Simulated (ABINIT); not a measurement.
# InP (F-43m): G0W0 with and without spin-orbit coupling, part 2 of 2

Wanted: the effect of spin-orbit coupling on the quasiparticle gap of InP (F-43m).

ABINIT 10.8.3; PBE and many-body steps on it, plane waves. Known limits of the many-body steps: not at the basis limit; exchange with frozen shells missing; mesh may overstate the screening; screening head approximate; no spin-orbit coupling in some runs; coarse k mesh.

So far. Step 4 (Scalar-relativistic): The gap on the mesh goes from 0.71 eV to 1.03 eV, a correction of +0.32 eV. Step 5 (Empty states on the mesh, 4×4×4 mesh, 72 bands): On this mesh the gap is 0.682 eV.

The database entry behind the starting cell differs from later determinations by our own check (0.1 to 0.3 % short, probably kX units), so it need not match the best structure at ambient conditions.

## (7) With spin-orbit coupling

This step: G0W0 on PBE with spin-orbit coupling, plane waves, norm-conserving pseudopotentials.

run.abi

```
acell 3*1.0 Angstrom
rprim 
  -0.000000000000 2.930500000000 2.930500000000
  2.930500000000 -0.000000000000 2.930500000000
  2.930500000000 2.930500000000 -0.000000000000
ntypat 2
znucl 49 15
natom 2
typat 1 2
xred 
  0.000000000000 0.000000000000 0.000000000000
  0.250000000000 0.250000000000 0.250000000000
pp_dirpath "pseudos"
pseudos "In.upf, P.upf"
ecut 31
nspinor 2
ngkpt 4 4 4
nshiftk 1
shiftk 0 0 0
kptopt 1
chksymbreak 0
istwfk *1
occopt 1
irdwfk 1
optdriver 4
nband 66
gwcalctyp 0
ecutsigx 31
symsigma 0
nkptgw 1
kptgw 
  0.0000000000 0.0000000000 0.0000000000
bdgw 
  15 22
ecuteps 3.6
irdscr 1
ppmodel 1
indata_prefix "in"
outdata_prefix "out"
tmpdata_prefix "tmp"
```

The run is started by

```
$ OMP_NUM_THREADS=1 mpirun -n 4 abinit run.abi > log
```

Numbers of over 12 decimals in the logs are rounded to 6 here.

Output:

```text
.Version 10.8.3 of ABINIT. v10.8.2 released Aug 2026.

 Symmetries : space group F-4 3 m (#216); Bravais cF (face-center cubic)
[... echo of the input left out ...]
== DATASET  1 ==================================================================
-   mpi_nproc: 4, omp_nthreads: 1 (-1 if OMP is not activated)

--- !DatasetInfo
iteration_state: {dtset: 1, }
dimensions: {natom: 2, nkpt: 8, mband: 66, nsppol: 1, nspinor: 2, nspden: 1, mpw: 2826, }
cutoff_energies: {ecut:  31.0, pawecutdg:  -1.0, }
electrons: {nelect:   1.80000000E+01, charge:   0.00000000E+00, occopt:   1.00000000E+00, tsmear:   1.00000000E-02, }

 SIGMA: Calculation of the GW corrections

 Based on a program developped by R.W. Godby, V. Olevano, G. Onida, and L. Reining.
 Incorporated in ABINIT by V. Olevano, G.-M. Rignanese, and M. Torrent.
.Using double precision arithmetic ; gwpc =  8

[... cell and pseudopotentials left out ...]
--------------------------------------------------------------------------------

 ==== K-mesh for the wavefunctions ====
 Number of points in the irreducible wedge :     8
[... list of points left out ...]
 Together with 24 symmetry operations and time-reversal symmetry
 yields    64 points in the full Brillouin Zone.

 ==== Q-mesh for screening function ====
 Number of points in the irreducible wedge :     8
[... list of points left out ...]
 Together with 24 symmetry operations and time-reversal symmetry
 yields    64 points in the full Brillouin Zone.

 vcoul_init : cutoff-mode = AUXILIARY_FUNCTION
 q-points for optical limit:   1
     1)      0.000010    0.000020    0.000030
 setmesh: FFT mesh size selected  =    40x   40x   40
          total number of points  =        64000

 Number of electrons calculated from density =   18.0000; Expected =   18.0000
[...]
number of symmetry operations                      24
 number of k-points in BZ                           64
 number of q-points in BZ                           64
 number of frequencies for dSigma/dE                 9
 frequency step for dSigma/dE [eV]                0.25
 number of omega for Sigma on real axis              0
 max omega for Sigma on real axis  [eV]           0.00
 zcut for avoiding poles [eV]                     0.10

 EPSILON^-1 parameters (SCR file):
 dimension of the eps^-1 matrix on file            113
 dimension of the eps^-1 matrix used               113
 number of plane-waves for wavefunctions          2741
 number of bands                                    66
 number of q-points in IBZ                           8
 number of frequencies                               2
 number of real frequencies                          1
 number of imag frequencies                          1

 matrix elements of self-energy operator (all in [eV])

 Perturbative Calculation

--- !SelfEnergy_ee
iteration_state: {dtset: 1, }
kpoint     : [   0.000,    0.000,    0.000, ]
spin       : 1
KS_gap     :    0.682
QP_gap     :    1.001
Delta_QP_KS:    0.319
data: !SigmaeeData |
     Band     E0 <VxcDFT>   SigX SigC(E0)      Z dSigC/dE  Sig(E)    E-E0       E
       15   4.507 -12.509 -14.154   1.895   0.770  -0.298 -12.317   0.192   4.699
       16   4.507 -12.509 -14.155   1.895   0.770  -0.298 -12.317   0.192   4.699
       17   4.507 -12.509 -14.156   1.896   0.770  -0.298 -12.317   0.192   4.699
[...]
21   8.254 -10.312  -6.480  -3.322   0.791  -0.264  -9.908   0.404   8.658
       22   8.254 -10.312  -6.482  -3.320   0.791  -0.264  -9.909   0.404   8.658

== END DATASET(S) ==============================================================
================================================================================

 -outvars: echo values of variables after computation  --------
           etotal      0.0000000000E+00
            nband          66
             nkpt           8
          spgroup         216
 [... the other variables as echoed above ...]

 Calculation completed.
```

Elapsed: 19 s, on 4 MPI ranks of Arm Neoverse V2, shared host; peak memory 0.84 GiB.

This step gave:

| Quantity | Value |
| --- | --- |
| G0W0 gap on the points computed | 1.001 eV |
| starting gap on the mesh | 0.6819 eV |
| k of the valence top | 0, 0, 0 |
| k of the conduction bottom | 0, 0, 0 |
| Z at the valence top | 0.77 |
| Z at the conduction bottom | 0.786 |
| least direct G0W0 gap on the computed points | 1.001 eV |

Against G0W0 in ABINIT (4×4×4 mesh, 33 bands, screening to 98 eV, Godby-Needs plasmon pole), the gap moves by −0.032 eV.

## (8) Side by side

Times are wall times on 4 MPI ranks of Arm Neoverse V2, shared host, good to a factor of about two. A run's time includes the screening step that it read.

```tsv
run	mesh	bands	screening cutoff (eV)	DFT gap (eV)	gap on the mesh (eV)	direct (eV)	ε∞ used	time
scalar-relativistic	4×4×4	33	98	0.709	1.033	1.033	42.15	6.1 s
with spin-orbit coupling	4×4×4	66	98	0.682	1.001	1.001	42.09	40 s
```

## (9) Summary of results

```yaml
scalar_relativistic: 1.033 eV
with_spin_orbit_coupling: 1.001 eV
known_limits: not at the basis limit; exchange with frozen shells missing; mesh may overstate the screening; screening head approximate; no spin-orbit coupling in some runs; coarse k mesh
```

What this shows: With spin-orbit coupling: −0.032 eV against scalar-relativistic, −0.027 eV of it in the start. Bands and cutoff are finite, so the gap is not at the basis limit. The miss can reach some tenths of an eV and take either sign; the mesh is an error of its own. In the G0W0 runs levels were corrected at 1 k point alone, so a gap called «on the mesh» is the least over those, and an edge elsewhere would be missed. The 4×4×4 mesh is coarse for this cell, which bears on the long-range parts of exchange and screening. The norm-conserving file of at least one element keeps a d shell over frozen s and p shells of the same row. Exchange with those shells is missing from the self-energy, an error of 0.3 to 0.9 eV in cases checked, whose sign depends on which edge lies on those atoms. The RPA ε∞ on this mesh reaches over 25; with a narrow direct gap a coarse mesh can overstate it, and the correction is then too small. The long-wavelength limit of the screening leaves out the non-local commutator, which shifts ε∞.

[Paths, hosts, dates, memory and timing lines, banners, echoed tables and standing remarks are left out of the program output.]

[Logs are printed without paths, hosts, clocks, repeated set-up lines and the standing remarks that a program may print on its own settings, such as how far it seeks lower states.]

[Runs of the session that timed out or met a known fault of the program may be left out.]

[Hosts, paths, dates, database ids (printed as entryN), source tags and the programs' standing remarks are cut or masked in the printed files.]

[G0W0 gaps are taken among the corrected bands and points alone; a level outside them can change the order at an edge.]

[Where the unnamed code stands beside ABINIT at settings called matched, ABINIT's density can come from a denser mesh and the files from another edition; pairs whose starting gaps differed by over 0.03 eV were left out, so agreement reads better than it is.]
